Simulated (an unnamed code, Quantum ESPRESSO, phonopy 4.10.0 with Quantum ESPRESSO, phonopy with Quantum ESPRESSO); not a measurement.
# KBr (Fm-3m): converging finite-displacement phonons

Wanted: convergence of finite-displacement phonons of KBr (Fm-3m).

Main program and level: Quantum ESPRESSO 7.5; DFT PBE, scalar-relativistic, plane waves, SSSP efficiency pseudopotentials (first level).

This is a report of a sequence of runs, with most program output left out.

## 1. Starting point

It takes space group Fm-3m (No. 225, cubic). The conventional cell has a = 6.600 Å, b = 6.600 Å, c = 6.600 Å, α = 90.00°, β = 90.00°, γ = 90.00°. Nearest to K lie 6 Br at 3.30 Å. Br has 6 K at 3.30 Å nearest. Farther neighbours and most contacts between anions are not listed.

## 2. A probe with smearing

A cheap run with smearing and empty bands tells whether the crystal has a gap, which sets the smearing width and the k meshes later on.

This step: DFT PBE, scalar-relativistic, plane waves, PAW; PAW set soft_1 (unnamed code).

input.yaml reads:

```yaml
crystal:
  lattice:
    - [-3.3, 0.0, 3.3]
    - [0.0, 3.3, 3.3]
    - [-3.3, 3.3, 0.0]
  atoms:
    - { symbol: K, position: [0.0, 0.0, 0.0] }
    - { symbol: Br, position: [0.5, 0.5, 0.5] }
kpoints:
  mp_grid: { grid: [6, 6, 6] }
hamiltonian:
  xc: pbe
  pseudopotentials: { kind: paw, paw: { folder: soft_1 } }
scf:
  occupations: { method: gaussian, width: 0.1 }
output:
  forces: true
  stress: true
  eigenvalues: true
```

Run with:

```sh
dft run input.yaml --threads 2 --pin off --max-ram 5120MiB --backend cpu --events-out ev --progress --plain --runs-dir out
```

Elapsed: 0.63 s, on 2 threads of Arm Neoverse V2, shared host; peak memory 0.28 GiB.

Worked out from the results:

| Quantity | Value |
| --- | --- |
| pressure | 0.7194 GPa |
| gap on the k-mesh | 4.435 eV |
| volume per atom | 35.94 Å³ |

A gap of 4.4 eV opens on this mesh, so the crystal is taken as an insulator; the start stands at 0.72 GPa.

## 3. The level's own cell, Quantum ESPRESSO PBE

A level has its own equilibrium cell, which is sought here. Plane waves with SSSP efficiency potentials: the basis doesn't move with the atoms and converges with the cutoff.

This step: DFT PBE, scalar-relativistic, plane waves, SSSP efficiency pseudopotentials (Quantum ESPRESSO 7.5).

relax.py reads:

```python
import os
import numpy as np
from ase.io import read, write
from ase.calculators.espresso import Espresso, EspressoProfile
from ase.constraints import FixSymmetry
from ase.optimize import BFGS
from ase.filters import FrechetCellFilter

def calculator(label):
    return Espresso(profile=EspressoProfile(command='mpirun -n 2 pw.x -nk 2', pseudo_dir=os.path.abspath('pseudo')), directory=label,
                    pseudopotentials={'K': 'K.upf', 'Br': 'Br.upf'}, kpts=(6, 6, 6),
                    input_data=dict(ecutwfc=61.0, ecutrho=488.0, occupations='smearing', smearing='gaussian', degauss=0.002, conv_thr=1e-10,
                                    mixing_beta=0.7, electron_maxstep=200, tprnfor=True, tstress=True))

atoms = read('POSCAR')
atoms.set_constraint(FixSymmetry(atoms, symprec=1e-3))
atoms.calc = calculator('relax')
opt = BFGS(FrechetCellFilter(atoms), trajectory='relax.traj')
if not opt.run(fmax=0.002, steps=80):
    raise RuntimeError('relaxation not converged')
print('cell', atoms.cell.cellpar().round(4), 'volume per atom', round(atoms.get_volume() / len(atoms), 4))
```

POSCAR reads:

```
K  Br
 1.0000000000000000
    -3.2999999999999998    0.0000000000000000    3.2999999999999998
     0.0000000000000000    3.2999999999999998    3.2999999999999998
    -3.2999999999999998    3.2999999999999998    0.0000000000000000
 K   Br 
   1   1
Direct
 -0.0000000000000000  0.0000000000000000 -0.0000000000000000
  0.5000000000000000  0.5000000000000000  0.5000000000000000
```

Run with:

```sh
python relax.py
```

Step by step:

| step | energy less that of the first step (eV) | volume (Å³) |
| --- | --- | --- |
| 1 | 0.0000 | 71.87 |
| 2 | -0.0010 | 72.11 |
| 3 | -0.0073 | 75.05 |
| 4 | -0.0073 | 75.24 |

| conventional cell, symmetrised | before | after | change |
| --- | --- | --- | --- |
| a (Å) | 6.600 | 6.701 | +1.5 % |
| b (Å) | 6.600 | 6.701 | +1.5 % |
| c (Å) | 6.600 | 6.701 | +1.5 % |
| volume (Å³/atom) | 35.94 | 37.62 | +4.7 % |

The relaxed structure:

```
K Br
1.0
    -3.35066    0.00000    3.35066
     0.00000    3.35066    3.35066
    -3.35066    3.35066    0.00000
K Br
1 1
Cartesian
  0.0000 0.0000 0.0000
  -3.3507 3.3507 3.3507
```

Worked out from the results:

- volume per atom: 37.62 Å³

The cutoff is raised for this step, since the stress converges more slowly than the forces and a low one would shrink the cell.

## 4. Displaced cells, shift 0.02 Å

At the zone centre all cells move alike, so single atoms of the unit cell are moved, by 0.02 Å along the few directions that symmetry leaves unlike.

forces.py reads:

```python
import os
import numpy as np
from ase.io import read, write
from ase.calculators.espresso import Espresso, EspressoProfile
from glob import glob

def calculator(label):
    return Espresso(profile=EspressoProfile(command='mpirun -n 2 pw.x -nk 2', pseudo_dir=os.path.abspath('pseudo')), directory=label,
                    pseudopotentials={'K': 'K.upf', 'Br': 'Br.upf'}, kpts=(6, 6, 6),
                    input_data=dict(ecutwfc=45.0, ecutrho=360.0, occupations='smearing', smearing='gaussian', degauss=0.002, conv_thr=1e-10,
                                    mixing_beta=0.7, electron_maxstep=200, tprnfor=True, tstress=False))

forces = []
for name in sorted(glob('POSCAR-*')):
    atoms = read(name, format='vasp')
    atoms.calc = calculator(name.replace('POSCAR', 'disp'))
    forces.append(atoms.get_forces())
    print(name, 'energy', round(atoms.get_potential_energy(), 6), 'eV  largest force', round(float(abs(forces[-1]).max()), 5), 'eV/A', flush=True)
np.save('forces.npy', np.array(forces))
```

POSCAR reads:

```
K  Br
 1.0000000000000000
    -3.3506629999999982    0.0000000000000000    3.3506629999999986
     0.0000000000000000    3.3506629999999991    3.3506629999999986
    -3.3506629999999986    3.3506629999999991    0.0000000000000000
 K   Br 
   1   1
Direct
  0.0000000000000000  0.0000000000000000 -0.0000000000000000
  0.5000000000000000  0.5000000000000000  0.5000000000000000
```

displace.py reads:

```python
import phonopy
from phonopy.interface.calculator import read_crystal_structure, write_supercells_with_displacements

cell, info = read_crystal_structure('POSCAR', interface_mode='vasp')
ph = phonopy.Phonopy(cell, supercell_matrix=[1, 1, 1], primitive_matrix='P')
ph.generate_displacements(distance=0.02)
write_supercells_with_displacements('vasp', ph.supercell, ph.supercells_with_displacements)
ph.save('phonopy_disp.yaml')
print(len(ph.supercells_with_displacements), 'displaced supercells of', len(ph.supercell), 'atoms')
```

Run with:

```sh
python displace.py
python forces.py
```

The largest force component is 0.014 eV/Å. The forces are taken at 45 Ry, well under the cutoff of the relaxation, so they carry a larger basis error.

## 5. From forces to phonons, shift 0.02 Å

Forces over shifts give the constants, symmetry fills in the rest, and the drift of the forces is removed so that the acoustic modes vanish at Γ.

phonons.py reads:

```python
import numpy as np
import phonopy

ph = phonopy.load('phonopy_disp.yaml', produce_fc=False, is_nac=False)
f = np.load('forces.npy')
ph.forces = f - f.mean(axis=1, keepdims=True)
ph.produce_force_constants()
ph.symmetrize_force_constants()
ph.run_qpoints([[0, 0, 0]])
print('THz', np.round(ph.qpoints.frequencies[0], 3))
ph.set_irreps([0, 0, 0], degeneracy_tolerance=0.05)
ph.show_irreps()
```

Run with:

```sh
python phonons.py
```

Worked out from the results:

* highest optical zone-centre mode (no LO-TO term): 100.8 cm⁻¹
* lowest optical zone-centre mode: 100.8 cm⁻¹

No LO-TO term; unit eigenvectors of the mass-weighted matrix. Modes at Γ, with each element's share of the kinetic energy:

| mode | frequency (cm⁻¹) | symmetry | K % | Br % |
| --- | --- | --- | --- | --- |
| 1 | 0.0 | T1u | 33 | 67 |
| 2 | 0.0 | T1u | 33 | 67 |
| 3 | 0.0 | T1u | 33 | 67 |
| 4 | 100.8 | T1u | 67 | 33 |
| 5 | 100.8 | T1u | 67 | 33 |
| 6 | 100.8 | T1u | 67 | 33 |

Displacements in mode 6 (100.8 cm⁻¹), the largest set to 1:
```
K1   0.00  0.00  1.00
Br2  0.00  0.00 -0.49
```

The lowest optical mode at Γ lies at 101 cm⁻¹.

## 6. Displaced cells, shift 0.001 Å

A small shift can drown in the noise of the forces and a large one picks up anharmonic terms, so the shift is scanned.

forces.py is that of step 4.

POSCAR is that of step 4.

Changes to displace.py since step 4:

```diff
@@ -5,3 +5,3 @@
 ph = phonopy.Phonopy(cell, supercell_matrix=[1, 1, 1], primitive_matrix='P')
-ph.generate_displacements(distance=0.02)
+ph.generate_displacements(distance=0.001)
 write_supercells_with_displacements('vasp', ph.supercell, ph.supercells_with_displacements)
```

Run with:

```sh
python displace.py
python forces.py
```

The largest force component is 7.0e-4 eV/Å; forces this small want a tight SCF.

## 7. Force constants by phonopy, shift 0.001 Å

phonons.py is that of step 5.

Run with:

```sh
python phonons.py
```

The highest optical mode goes from 100.8 cm⁻¹ in the first run to 100.7 cm⁻¹ in the same cell.

## 8. The two compared: Quantum ESPRESSO PBE SSSP efficiency 45 (own cell), shift 0.02 A and Quantum ESPRESSO PBE SSSP efficiency 45, shift 0.001 A

Modes are matched by rank at each shared wavevector, so modes of unlike symmetry can be paired where their order differs.

Numbers from this step:

| Quantity | Value |
| --- | --- |
| root-mean-square difference | 0.06 cm⁻¹ |
| largest difference | 0.06 cm⁻¹ |

Mode numbers are those of the first run; the acoustic modes at Γ are left out. Frequencies side by side, by row:

| q (reciprocal lattice) | mode | Quantum ESPRESSO PBE SSSP efficiency 45 (own cell), shift 0.02 A (cm⁻¹) | Quantum ESPRESSO PBE SSSP efficiency 45, shift 0.001 A (cm⁻¹) |
| --- | --- | --- | --- |
| 0 0 0 | 4 | 100.8 | 100.7 |
| 0 0 0 | 5 | 100.8 | 100.7 |
| 0 0 0 | 6 | 100.8 | 100.7 |

The largest difference on the solved modes is 0.06 cm⁻¹, 0.060 % of the first level's highest frequency.

## 9. Forces on displaced atoms, shift 0.005 Å

forces.py is that of step 6.

POSCAR is that of step 6.

Changes to displace.py since step 6:

```diff
@@ -5,3 +5,3 @@
 ph = phonopy.Phonopy(cell, supercell_matrix=[1, 1, 1], primitive_matrix='P')
-ph.generate_displacements(distance=0.001)
+ph.generate_displacements(distance=0.005)
 write_supercells_with_displacements('vasp', ph.supercell, ph.supercells_with_displacements)
```

Run with:

```sh
python displace.py
python forces.py
```

The largest force component is 0.0035 eV/Å; forces this small want a tight SCF.

## 10. From forces to phonons, shift 0.005 Å

phonons.py is that of step 7.

Run with:

```sh
python phonons.py
```

The highest optical mode goes from 100.8 cm⁻¹ in the first run to 100.7 cm⁻¹ in the same cell.

## 11. The two compared: Quantum ESPRESSO PBE SSSP efficiency 45 (own cell), shift 0.02 A and Quantum ESPRESSO PBE SSSP efficiency 45, shift 0.005 A

Modes are paired by rank here, not by symmetry.

Worked out from the results:

```
root-mean-square difference : 0.03 cm⁻¹
largest difference          : 0.03 cm⁻¹
```

Mode numbers are those of the first run; the acoustic modes at Γ are left out. Frequencies side by side, by row:

| q (reciprocal lattice) | mode | Quantum ESPRESSO PBE SSSP efficiency 45 (own cell), shift 0.02 A (cm⁻¹) | Quantum ESPRESSO PBE SSSP efficiency 45, shift 0.005 A (cm⁻¹) |
| --- | --- | --- | --- |
| 0 0 0 | 4 | 100.8 | 100.7 |
| 0 0 0 | 5 | 100.8 | 100.7 |
| 0 0 0 | 6 | 100.8 | 100.7 |

The largest difference on the solved modes is 0.03 cm⁻¹, 0.030 % of the first level's highest frequency.

## 12. Forces on displaced atoms, shift 0.05 Å

forces.py is that of step 9.

POSCAR is that of step 9.

Changes to displace.py since step 9:

```diff
@@ -5,3 +5,3 @@
 ph = phonopy.Phonopy(cell, supercell_matrix=[1, 1, 1], primitive_matrix='P')
-ph.generate_displacements(distance=0.005)
+ph.generate_displacements(distance=0.05)
 write_supercells_with_displacements('vasp', ph.supercell, ph.supercells_with_displacements)
```

Run with:

```sh
python displace.py
python forces.py
```

The largest force component is 0.035 eV/Å.

## 13. From forces to phonons, shift 0.05 Å

phonons.py is that of step 10.

Run with:

```sh
python phonons.py
```

The highest optical mode goes from 100.8 cm⁻¹ in the first run to 100.9 cm⁻¹ in the same cell.

## 14. The two compared: Quantum ESPRESSO PBE SSSP efficiency 45 (own cell), shift 0.02 A and Quantum ESPRESSO PBE SSSP efficiency 45, shift 0.05 A

Numbers from this step:

- root-mean-square difference: 0.1 cm⁻¹
- largest difference: 0.1 cm⁻¹

Mode numbers are those of the first run; the acoustic modes at Γ are left out. Frequencies side by side, by row:

| q (reciprocal lattice) | mode | Quantum ESPRESSO PBE SSSP efficiency 45 (own cell), shift 0.02 A (cm⁻¹) | Quantum ESPRESSO PBE SSSP efficiency 45, shift 0.05 A (cm⁻¹) |
| --- | --- | --- | --- |
| 0 0 0 | 4 | 100.8 | 100.9 |
| 0 0 0 | 5 | 100.8 | 100.9 |
| 0 0 0 | 6 | 100.8 | 100.9 |

The largest difference on the solved modes is 0.10 cm⁻¹, 0.099 % of the first level's highest frequency.

## 15. Forces on displaced atoms, shift 0.1 Å

forces.py is that of step 12.

POSCAR is that of step 12.

Changes to displace.py since step 12:

```diff
@@ -5,3 +5,3 @@
 ph = phonopy.Phonopy(cell, supercell_matrix=[1, 1, 1], primitive_matrix='P')
-ph.generate_displacements(distance=0.05)
+ph.generate_displacements(distance=0.1)
 write_supercells_with_displacements('vasp', ph.supercell, ph.supercells_with_displacements)
```

Run with:

```sh
python displace.py
python forces.py
```

The largest force component is 0.070 eV/Å.

## 16. From forces to phonons, shift 0.1 Å

phonons.py is that of step 13.

Run with:

```sh
python phonons.py
```

The highest optical mode goes from 100.8 cm⁻¹ in the first run to 101.2 cm⁻¹ in the same cell.

## 17. Side by side: Quantum ESPRESSO PBE SSSP efficiency 45 (own cell), shift 0.02 A and Quantum ESPRESSO PBE SSSP efficiency 45, shift 0.1 A

Worked out from the results:

* root-mean-square difference: 0.45 cm⁻¹
* largest difference: 0.45 cm⁻¹

Mode numbers are those of the first run; the acoustic modes at Γ are left out. Frequencies side by side, by row:

| q (reciprocal lattice) | mode | Quantum ESPRESSO PBE SSSP efficiency 45 (own cell), shift 0.02 A (cm⁻¹) | Quantum ESPRESSO PBE SSSP efficiency 45, shift 0.1 A (cm⁻¹) |
| --- | --- | --- | --- |
| 0 0 0 | 4 | 100.8 | 101.2 |
| 0 0 0 | 5 | 100.8 | 101.2 |
| 0 0 0 | 6 | 100.8 | 101.2 |

The largest difference on the solved modes is 0.45 cm⁻¹, 0.45 % of the first level's highest frequency.

## 18. Forces on displaced atoms, shift 0.2 Å

forces.py is that of step 15.

POSCAR is that of step 15.

Changes to displace.py since step 15:

```diff
@@ -5,3 +5,3 @@
 ph = phonopy.Phonopy(cell, supercell_matrix=[1, 1, 1], primitive_matrix='P')
-ph.generate_displacements(distance=0.1)
+ph.generate_displacements(distance=0.2)
 write_supercells_with_displacements('vasp', ph.supercell, ph.supercells_with_displacements)
```

Run with:

```sh
python displace.py
python forces.py
```

The largest force component is 0.14 eV/Å.

## 19. From forces to phonons, shift 0.2 Å

phonons.py is that of step 16.

Run with:

```sh
python phonons.py
```

The highest optical mode goes from 100.8 cm⁻¹ in the first run to 102.4 cm⁻¹ in the same cell.

## 20. Side by side: Quantum ESPRESSO PBE SSSP efficiency 45 (own cell), shift 0.02 A and Quantum ESPRESSO PBE SSSP efficiency 45, shift 0.2 A

Worked out from the results:

| Quantity | Value |
| --- | --- |
| root-mean-square difference | 1.67 cm⁻¹ |
| largest difference | 1.67 cm⁻¹ |

Mode numbers are those of the first run; the acoustic modes at Γ are left out. Frequencies side by side, by row:

| q (reciprocal lattice) | mode | Quantum ESPRESSO PBE SSSP efficiency 45 (own cell), shift 0.02 A (cm⁻¹) | Quantum ESPRESSO PBE SSSP efficiency 45, shift 0.2 A (cm⁻¹) |
| --- | --- | --- | --- |
| 0 0 0 | 4 | 100.8 | 102.4 |
| 0 0 0 | 5 | 100.8 | 102.4 |
| 0 0 0 | 6 | 100.8 | 102.4 |

The largest difference on the solved modes is 1.67 cm⁻¹, 1.7 % of the first level's highest frequency.

## 21. The ladder

Results are set side by side.

Optical modes at the zone centre, no LO-TO term. Levels:

| level | volume (Å³/atom) | highest (cm⁻¹) | median (cm⁻¹) | lowest optical (cm⁻¹) | imaginary modes |
| --- | --- | --- | --- | --- | --- |
| Quantum ESPRESSO PBE SSSP efficiency 45 (own cell), shift 0.02 A | 37.62 | 100.8 | 100.8 | 100.8 | 0 |
| Quantum ESPRESSO PBE SSSP efficiency 45, shift 0.001 A | 37.62 | 100.7 | 100.7 | 100.7 | 0 |
| Quantum ESPRESSO PBE SSSP efficiency 45, shift 0.005 A | 37.62 | 100.7 | 100.7 | 100.7 | 0 |
| Quantum ESPRESSO PBE SSSP efficiency 45, shift 0.05 A | 37.62 | 100.9 | 100.9 | 100.9 | 0 |
| Quantum ESPRESSO PBE SSSP efficiency 45, shift 0.1 A | 37.62 | 101.2 | 101.2 | 101.2 | 0 |
| Quantum ESPRESSO PBE SSSP efficiency 45, shift 0.2 A | 37.62 | 102.4 | 102.4 | 102.4 | 0 |

The highest mode spans 100.7 to 102.4 cm⁻¹ over the rows.

## 22. What came out

```yaml
space_group_after_relaxation: Fm-3m
highest_and_lowest_optical_mode_quantum_espresso_pbe_sssp_efficiency_45_own_cell_shift_0p02_a: 101 and 101 cm⁻¹
highest_and_lowest_optical_mode_quantum_espresso_pbe_sssp_efficiency_45_shift_0p001_a: 101 and 101 cm⁻¹
highest_and_lowest_optical_mode_quantum_espresso_pbe_sssp_efficiency_45_shift_0p005_a: 101 and 101 cm⁻¹
highest_and_lowest_optical_mode_quantum_espresso_pbe_sssp_efficiency_45_shift_0p05_a: 101 and 101 cm⁻¹
highest_and_lowest_optical_mode_quantum_espresso_pbe_sssp_efficiency_45_shift_0p1_a: 101 and 101 cm⁻¹
highest_and_lowest_optical_mode_quantum_espresso_pbe_sssp_efficiency_45_shift_0p2_a: 102 and 102 cm⁻¹
highest_optical_zone_centre_mode_no_lo_to_term_first_level: 100.8 cm⁻¹
```

What this shows: Of the settings tried, shift 0.001 Å, shift 0.005 Å, shift 0.05 Å and shift 0.1 Å hold all modes within 1 cm⁻¹ of the first run, whose highest mode lies at 101 cm⁻¹. With Quantum ESPRESSO PBE the optical modes of KBr at the zone centre lie at 101 cm⁻¹, so it is stable at Γ. Without the LO-TO term the highest polar mode is the transverse one. The rows at large shifts hold anharmonic terms. No row of the table has an imaginary mode at the zone centre; other wavevectors were not solved. Against the first run, shift 0.005 Å comes nearest (0.0 cm⁻¹ at most) and shift 0.2 Å is farthest (1.7 cm⁻¹). The first run is the reference of this series, not a converged limit; all members share its relaxed cell. Only the limit of small shifts gives harmonic frequencies; anharmonic terms grow as the square of the shift, soonest in soft modes. Linewidths and thermal expansion are left out.

[Host names and launcher messages were left out of these logs when they were recorded.]

[Logs are printed without paths, hosts, clocks, repeated set-up lines and the standing remarks that a program may print on its own settings, such as how far it seeks lower states.]

[Hosts, paths, dates, database ids (printed as entryN), source tags and the programs' standing remarks are cut or masked in the printed files.]
